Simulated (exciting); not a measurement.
Two BSE runs for the F K edge of PbBrF, space group P4/nmm. Run A: exciting, all-electron LAPW+lo, LDA, exchange and screened direct term (singlet BSE), 3×3×2 shifted k points, 44 conduction bands, |G+q| up to 3 bohr⁻¹, full RPA screening with nempty = 79, Lorentzian half width 0.45 eV. Run B differs in one setting: k mesh, kernel cutoff, basis, band set, screening or width.

Energy from the Kohn–Sham onset, core level to the lowest empty state found on the meshes used; one zero for both, scaled to A's maximum:

```tsv
E (eV)	A	B
-5.0	0.01	0.01
-4.5	0.01	0.01
-4.0	0.02	0.02
-3.5	0.02	0.02
-3.0	0.02	0.03
-2.5	0.03	0.04
-2.0	0.05	0.05
-1.5	0.07	0.09
-1.0	0.11	0.16
-0.5	0.23	0.36
0.0	0.58	0.77
0.5	1.00	0.69
1.0	0.72	0.66
1.5	0.57	0.60
2.0	0.38	0.43
2.5	0.27	0.32
3.0	0.18	0.17
3.5	0.10	0.09
4.0	0.07	0.07
4.5	0.06	0.05
5.0	0.07	0.06
5.5	0.12	0.09
6.0	0.21	0.13
6.5	0.25	0.14
7.0	0.22	0.19
7.5	0.15	0.19
8.0	0.12	0.19
8.5	0.13	0.20
9.0	0.16	0.19
9.5	0.17	0.21
10.0	0.15	0.19
10.5	0.13	0.17
11.0	0.15	0.13
11.5	0.15	0.13
12.0	0.14	0.14
12.5	0.13	0.14
13.0	0.13	0.10
13.5	0.15	0.08
14.0	0.17	0.12
14.5	0.15	0.13
15.0	0.14	0.12
15.5	0.12	0.12
16.0	0.11	0.15
16.5	0.09	0.13
17.0	0.08	0.13
17.5	0.07	0.14
18.0	0.08	0.10
18.5	0.08	0.08
19.0	0.10	0.09
```

The database entry behind the starting cell is an old determination (1932), so it need not match the best structure at ambient conditions.

**Question.** Which is the likeliest?

The k mesh from 3×3×2 to 2×2×1. The spectrum differs from run A by 25 % r.m.s. The highest maximum lies at 0.1 eV (0.80), against 0.4 eV (1.00). The first bright state moves from 0.18 to -0.59 eV. The lowest bare transition of this run lies at 0.37 eV, against 0.60. A coarse mesh samples few band energies, and it inflates the long-range part of the attraction. Other settings could leave a like mark; this is the change that was made.

What the underlying runs cost (exciting, LDA, LAPW, PbBrF, 6 atoms), all on 4 MPI ranks of Intel Xeon at 2.50GHz (Skylake/Cascade Lake), shared host:

| run | k-mesh | empty bands | wall time |
| --- | --- | --- | --- |
| SCF | 4×4×2 | – | 1.8 min |
| core-level BSE | 3×3×2 | 44 | 20 min |
| core-level BSE (altered settings) | 2×2×1 | 44 | 4.3 min |

Each time is that of one step. Some steps read the files of earlier runs, which need not all be listed here.

[Banner, clock and machine lines of the logs are left out without a mark of their own.]

[Logs are printed without paths, hosts, clocks, repeated set-up lines and the standing remarks that a program may print on its own settings, such as how far it seeks lower states.]

[Hosts, paths, dates, database ids (printed as entryN), source tags and the programs' standing remarks are cut or masked in the printed files.]
